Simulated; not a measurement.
# Charge state −1 of Li_i (6-fold void) in LiLaO2 (P2_1/c), part 2 of 2

Wanted: the geometry of Li_i (6-fold void) at charge −1 in LiLaO2 (P2_1/c), and the states that it brings. We take a cell of 64 host atoms with 1 Li put in.

Plane-wave PAW DFT, PBEsol; relaxation and single points of a defect supercell at fixed charge in a uniform background.

So far: Starting point; Relaxation, PBEsol.

## (2) Relaxation, PBEsol (continued)

Level of this step: plane-wave PAW DFT, PBEsol; relaxation of all atoms of a defect supercell at fixed charge in a uniform background.

Relaxation path (22 of 57):

```
step  energy less that of the first step (eV)  largest force component (eV/Å)
   1                                   0.0000                          4.9559
   4                                  -2.6239                          0.4416
   6                                  -2.9234                          0.3332
   9                                  -3.2524                          0.3270
  12                                  -3.5561                          0.3157
  14                                  -3.8391                          0.3369
  17                                  -4.0464                          0.1700
  20                                  -4.1666                          0.2175
  22                                  -4.2074                          0.0991
  25                                  -4.2222                          0.0625
  28                                  -4.2413                          0.0740
  30                                  -4.2494                          0.0466
  33                                  -4.2566                          0.0621
  36                                  -4.2614                          0.0328
  38                                  -4.2627                          0.0293
  41                                  -4.2643                          0.0195
  44                                  -4.2721                          0.1252
  46                                  -4.3115                          0.2218
  49                                  -4.2883                          0.5638
  52                                  -4.3917                          0.0568
  54                                  -4.3980                          0.0369
  57                                  -4.3992                          0.0091
```

Relaxation steps 21, 27, 49, 53, 56 were tried and not accepted.

The atoms that moved most (Å, from the sites as typed, ahead of the random displacement, the mean shift of all atoms taken out):

```
atom      dx      dy      dz  length
 Li5   0.045  -0.996  -1.579   1.867
Li65  -1.210  -1.413   0.120   1.865
Li11  -0.184  -0.016  -0.829   0.849
 Li4   0.233   0.039   0.597   0.641
Li13   0.205   0.074   0.558   0.599
 Li1   0.152   0.089   0.568   0.595
Li16   0.120  -0.031   0.534   0.548
 O59   0.192   0.141  -0.198   0.310
```

The largest force component ends at 0.0091 eV/Å, within the tolerance of 0.02 eV/Å. The energy fell by 4.40 eV, counted from the randomly displaced start.

Neighbours of Li65 at the end:

```
atom  distance (Å)
 O61         1.869
 O38         1.911
 O59         1.944
 O43         2.096
 Li5         2.219
La19         2.862
La30         2.906
La21         2.930
La22         2.975
```

## (3) Single point on the relaxed structure

Defect states can disperse in a cell of this size, so the energy is taken again at a 2×2×2 shifted mesh, on the relaxed structure. This run also reports how far each state near the gap is spread.

The sampling is now a 2×2×2 shifted mesh.

qm1.point/input.yaml reads:

```yaml
crystal:
  checkpoint: "../qm1.relax_smeared.run"
  host: checkpoint
total_charge: -1
basis:
  ecutwfc: 420
  xc_grid: 2
hamiltonian:
  xc: pbesol
kpoints:
  mp_grid: { grid: [2, 2, 2], shift: [0.5, 0.5, 0.5] }
scf:
  occupations: { method: fermi_dirac, width: 0.01 }
  max_iter: 100
output:
  forces: true
  eigenvalues: true
  charged_corrections:
    epsilon: [4.5, 4.58, 4.51]
    static_epsilon: [[20.94, 0.0, 1.74], [0.0, 19.87, 0.0], [1.74, 0.0, 23.55]]
    defect_position: [0.165651, 0.562447, 0.500362]
  eigenstates: { localisation: true }
  populations: true
  band_densities: [{ bands: [v1, v1] }, { bands: [c1, c1] }]
  write_density: true
  write_potential: true
  volumetric_format: npy
checkpoint:
  read: "../qm1.relax_smeared.run"
  write: "../qm1.point.run"
  compress: false
  write_wavefunctions: false
  write_every: 100000
```

Command:

```bash
$ dft run input.yaml --threads 4 --pin off --max-ram 7536MiB --backend cpu --events-out ev --progress --plain --runs-dir out
```

Numbers of over 12 decimals in the logs are rounded to 6 here.

What it wrote:

```text
[...]
crystal.checkpoint: the structure is that of <dir>, a `relax` run, at its step 57: its result, under pbesol at a charge of -1 e; 65 atoms read, 0 with a starting moment; crystal.structure_sha256 for this input is
La: projections on atomic orbitals take those of the free atom [Kr 4d10] 4f0 5s2 5p6 5d1 6s2, of charge +0.00 (hamiltonian.pseudopotentials.projection_atoms); the dataset's partial waves leave at most 1.9e-5 of an orbital's norm unspanned inside its sphere
[...]
Crystal: 65 atoms, lattice volume = 819.245 Å³
Basis set: ecut = 420 eV, 16015 PW (Γ), exchange–correlation on 150×128×150 points (8 copies of the dense FFT grid, shifted against one another)
Bands: 275, of which v1, the nominal top of the filled ones, is band 210 counted from 1 (209 counted from 0)
Symmetry: 1 space group operations
[...]
k-points: 4 of 8 (time reversal used)
[...]
Stability of the state it starts from, as read at its close in the unpolarized treatment: not read negative (Ritz values of 1 − χ₀K, real part plus size of imaginary part, from 1.0 to 1.2, by its mixing steps under no symmetry)
[...]
iter 1 solved again at ethr=4.14e-6 eV; its pass at ethr=3.10e-3 eV (dr2=1.74e-2 eV) is discarded
[...]
SCF iter   8: F=-120065.809361 eV  HF=-120065.809361 eV  |F-HF|=3.40e-8  |Δ(HF+E_count)|=   3.40e-8  Δρ=2.21e-6  dr2=6.12e-8  ethr=2.38e-11  ⟨swp⟩=20.2  Hψ=9126  notcnv=0
SCF 1 converged in 8 iterations: F = -120065.809361 eV  dr2 = 6.12e-8
[...]
SCF converged after 8 iterations
Free energy (F): -120065.809361 eV
[...]
Internal energy: -120065.809346 eV  (E = F + TS)
E sigma→0 (E₀):  -120065.809354 eV
Entropy (-TS):   -0.000014 eV (-0.000 meV/atom)
Fermi energy:    12.481439 eV
[...]
--- Forces (eV/Å), atoms counted from 1 ---
  atom   1  Li     0.00769838     0.02194810     0.01213511
  atom   2  Li    -0.01445300     0.00618835     0.00926662
  [... 14 atoms left out ...]
  atom  17  La     0.06900090     0.03007472    -0.01762484
  [... 4 atoms left out ...]
  atom  22  La    -0.00775599     0.00821636    -0.01131585
  [... 7 atoms left out ...]
  atom  30  La     0.02900647     0.03664681    -0.00902499
  [... 3 atoms left out ...]
  atom  34  O      0.01261854    -0.02405557     0.01623234
  [... 3 atoms left out ...]
  atom  38  O     -0.00611395    -0.02764963     0.00791895
  [... 4 atoms left out ...]
  atom  43  O     -0.01585243    -0.00455501    -0.00717311
  [... 2 atoms left out ...]
  atom  46  O      0.05017064    -0.03466640    -0.02103732
  [... 14 atoms left out ...]
  atom  61  O     -0.01998592    -0.02517148    -0.00124110
  [... 3 atoms left out ...]
  atom  65  Li     0.01098011    -0.01308609    -0.00384431
  max |Σ_I F_I| component: 4.66e-5 eV/Å
--- Charged-cell corrections in eV (Makov–Payne, q = -1.000 e, ε = [4.500, 4.580, 4.510] of the electrons, [[20.940, 0.000, 1.740], [0.000, 19.870, 0.000], [1.740, 0.000, 23.550]] with the ions) ---
[...]
F Makov-Payne    = n/a  (the rows are of the electrons' constant alone; dft place-levels tells what screens the charge)
[...]
--- Band table (eV) ---
[...]
[... further k-points left out ...]
--- Löwdin populations: 65 sites ---
  site symbol       q [e]
     0     Li      2.2619
     1     Li      2.2583
  [... 14 atoms left out ...]
    16     La     10.2708
  [... 4 atoms left out ...]
    21     La     10.3125
  [... 7 atoms left out ...]
    29     La     10.3104
  [... 3 atoms left out ...]
    33      O      6.6960
  [... 3 atoms left out ...]
    37      O      6.6517
  [... 4 atoms left out ...]
    42      O      6.6919
  [... 2 atoms left out ...]
    45      O      6.5817
  [... 14 atoms left out ...]
    60      O      6.7241
  [... 3 atoms left out ...]
    64     Li      2.2580
  spilling = 0.004774 (of n_electrons = 420.000000)
--- Band densities, each state counted as filled ---
  window                                       electrons  max residual (eV)  cut levels
  bands: [v1, v1]                               2.000000             2.7e-9           0
  bands: [c1, c1]                               2.000000             2.4e-4           0
```

Wall time 71 s (4 threads of Arm Neoverse V2, shared host); peak memory 4.2 GiB; 4.6 min of CPU time.

Under PBEsol at a 2×2×2 shifted mesh the largest force component on this structure is 0.11 eV/Å, so it isn't at rest in these settings.

From eigenstates.tsv, first k-point; energies on the run's zero. The participation number counts the atoms that a state is spread over, of 65; bands count from 0.

```
spin  band  energy (eV)  occupation  participation  largest share on  share
both   204        8.428        2.00           31.6               O61   0.06
both   205        8.456        2.00           28.9               O53   0.08
both   206        8.486        2.00           33.4               O56   0.07
both   207        8.561        2.00           27.7               O41   0.08
both   208        8.602        2.00           26.8               O47   0.07
both   209       12.388        2.00           21.4              La19   0.12
both   210       12.689        0.00           30.9              La25   0.10
both   211       12.736        0.00           33.8              La28   0.09
both   212       12.790        0.00           39.5              La23   0.06
both   213       12.841        0.00           40.1              La32   0.05
both   214       12.896        0.00           31.3              La20   0.07
```

Under PBEsol at the first k-point of a 2×2×2 shifted mesh, the highest filled state is spread over 21 of 65 atoms, and the lowest empty one, 0.30 eV above it, is spread over 31 of 65 atoms.

Löwdin populations of the atoms near the centre, and their excess over far atoms of the same element, which can also hold differences between inequivalent host sites (the log counts sites from 0):

```
atom  distance from the centre (Å)  electrons  excess
Li65                          1.87      2.258  -0.003
 O46                          2.04      6.582  -0.102
 O34                          2.07      6.696   0.012
La22                          2.07     10.313   0.009
 O61                          2.07      6.724   0.041
La17                          2.12     10.271  -0.033
 O43                          2.30      6.692   0.008
 O38                          2.67      6.652  -0.032
```

Smooth density of the highest filled band in the bc plane at fractional x = 0.166, through the centre, with atoms of Li and La and O within 0.45 Å of it.

Ten steps, logarithmic in the rise over the least value, from '0' (0.00 × 1e-2 Å⁻³) to '9' (3.69 × 1e-2 Å⁻³), each cell a mean:
```
333333210023434553245420133
222221110012456632465421112
001001110013676544554311110
000134300113565554432101232
112333100123432333210012332
222221001233310232101121122
222110001222201453223312343
211000001222114532345435654
000000001222123201356557642
110000000222122210257764211
211221001223344333346655443
224431001234444555677435554
367641000133445566776314554
588631000112234566777514665
875310000002213455578503577
886421000035410112698313577
776420000035310125897368996
244201111002212245543689995
154233332012222223126899985
364444553122211112446888863
341234554332111103534677651
432012455310122102322234422
543334444111222123566301134
444445431012332244565210245
```
Columns run along b (9.6 Å), rows up along c (11.0 Å). Atoms in or near the plane, at fractional coordinates: Li at (0.19, 0.66), Li at (0.69, 0.16), La at (0.25, 0.07), La at (0.77, 0.58), La at (0.01, 0.39), La at (0.50, 0.89), O at (0.04, 0.16), O at (0.56, 0.67), O at (0.19, 0.83), O at (0.71, 0.34), O at (0.92, 0.85).

Smooth density of the lowest empty band in the bc plane at fractional x = 0.166, through the centre, with atoms of Li and La and O within 0.45 Å of it.

Ten steps, logarithmic in the rise over the least value, from '0' (0.00 × 1e-2 Å⁻³) to '9' (1.94 × 1e-2 Å⁻³), each cell a mean:
```
776655654235675421023224677
555432222114676542223223455
322235433345787643322211454
212467434445776543221114896
234565112225654332210025874
445543001245532332111112333
555432111344313652234432355
544321012333226851356765665
322122122332125522567878764
112221232221122223578886422
655311331123454444568965556
876411210245655555689746778
975311111345555555676446789
876432001233444444444225799
987653100013432233476212479
998753100035521235797334689
776542000134323456774234577
345531111122334555431245676
357622344444444444322456776
467424667665543322222456776
344246688665432111211356765
555567788642222222211245534
877777798523444433211222468
887777897434565532122213688
```
Columns run along b (9.6 Å), rows up along c (11.0 Å). Atoms in or near the plane, at fractional coordinates: Li at (0.19, 0.66), Li at (0.69, 0.16), La at (0.25, 0.07), La at (0.77, 0.58), La at (0.01, 0.39), La at (0.50, 0.89), O at (0.04, 0.16), O at (0.56, 0.67), O at (0.19, 0.83), O at (0.71, 0.34), O at (0.92, 0.85).

Valence density in the bc plane at fractional x = 0.166, through the centre, with atoms of Li and La and O within 0.45 Å of it. It is the smooth field of the valence electrons, not physical close to the nuclei.

Ten steps, logarithmic in the rise over the least value, from '_' (0.0 e/Å³) to '@' (5.5 e/Å³), each cell a mean:
```
________..::----::::..::==++**++====++****++--::::::..
::..__..::==++++==----++**####**++======--::::::------
--....::==##%%##++--++##########++--::......::==****++
--....--**%%%%##====++########**==....__..::++##@@%%**
::....--++****==----++******++==--::::....--**%%@@##++
..__..::------::....--========++**++--::::--++****==::
______..::==--..____....::==**%%@@##==::::--====--::..
______--%%@@##..______..::++%%@@@@**==--==++****==::..
......++@@@@++..........--++####**==--++**######++--::
::....--++==------::::::----====--::==**########++--::
::......::==++++==--------::......::++########**==::::
::::::::--++++++==------::..______::==******++--::..::
++++==----====--::::::::..________..::======--::..::==
####**==--::::......::::::::..____..--++**++==----++**
####**==..______..::==++++--::....--**%%@@%%++==++####
####++--..______::==**##**==::..::==%%@@@@##====**####
**++--::..____..--++####**--::..::==##%%##++--==++**##
====++++--::....--++++++--::____..--====--::..::======
==##%%##++--::::======--..________..--==--........::::
**%%%%##==--==++****++--..........==@@@@**..____....--
**##**++--==**######++--::::::::::##@@%%==........::==
====--::--**########++--------::..--==------::::::----
::......==**####**++----------::....--++++++==--------
..____..--==++++==--::::::----::::--++####**==------::
```
Columns run along b (9.6 Å), rows up along c (11.0 Å). Atoms in or near the plane, at fractional coordinates: Li at (0.19, 0.66), Li at (0.69, 0.16), La at (0.25, 0.07), La at (0.77, 0.58), La at (0.01, 0.39), La at (0.50, 0.89), O at (0.04, 0.16), O at (0.56, 0.67), O at (0.19, 0.83), O at (0.71, 0.34), O at (0.92, 0.85).

## (4) Outcome

```
charge                                                                 : −1
total moment                                                           : none, the run has no spin polarisation
energy over the lowest state of this charge, uncorrected               : 0.02 eV
energy gained in the first finished relaxation of this state as set up : 4.40 eV, from the start as set up
largest displacement from the places given at the start                : 1.87 Å
neighbours of Li65                                                     : O 1.87, O 1.91, O 1.94, O 2.10, Li 2.22, La 2.86, La 2.91 Å
highest filled state at the first k-point                              : spread over 21 of 65 atoms
lowest empty state at the first k-point                                : 0.30 eV above it, spread over 31 of 65 atoms
```

**Reading.** At charge −1 the cell relaxes by 4.40 eV from its start (a figure that depends in part on that start) in its first finished relaxation; after the last one (PBEsol) atoms stand up to 1.87 Å from the places given at the start; at the first k-point the highest filled state is spread over 21 of 65 atoms and the lowest empty one lies 0.30 eV above it. Another run of this charge, with another spin or start, lies 0.02 eV lower under PBEsol at a 2×2×2 shifted mesh, a margin that sampling or further relaxation can turn. The energy fell by 4.399 eV from the randomly displaced start; against the sites as typed, Li5 ends farthest off, by 1.87 Å, once the mean shift is taken out. Li65 ends 1.87 Å from where it was put, so the defect's name tells the start alone. Atoms in the farther half of the cell moved by 0.11 Å (median): the host may distort by itself, the coarse k-points may move its atoms, or the cell is too small for the defect's strain, so these moves and energies may not be those of an isolated defect. Fixed occupations did not converge here, and a width of 0.01 eV did. Keep in mind: PBEsol makes the gap too small and tends to spread out bound carriers; spin–orbit coupling, which can matter with heavy atoms, is left out; force components of up to 0.11 eV/Å remain in a run at the final settings.

[Logs are printed without paths, hosts, clocks, repeated set-up lines and the standing remarks that a program may print on its own settings, such as how far it seeks lower states.]

[Hosts, paths, dates, database ids (printed as entryN), source tags and the programs' standing remarks are cut or masked in the printed files.]

[A defect's name tells the site on which it was built; relaxed atoms can leave that site.]

[For some hosts the program warned that the k-mesh of the response run may be too coarse for force constants and the static dielectric constant; such warnings are not shown here.]
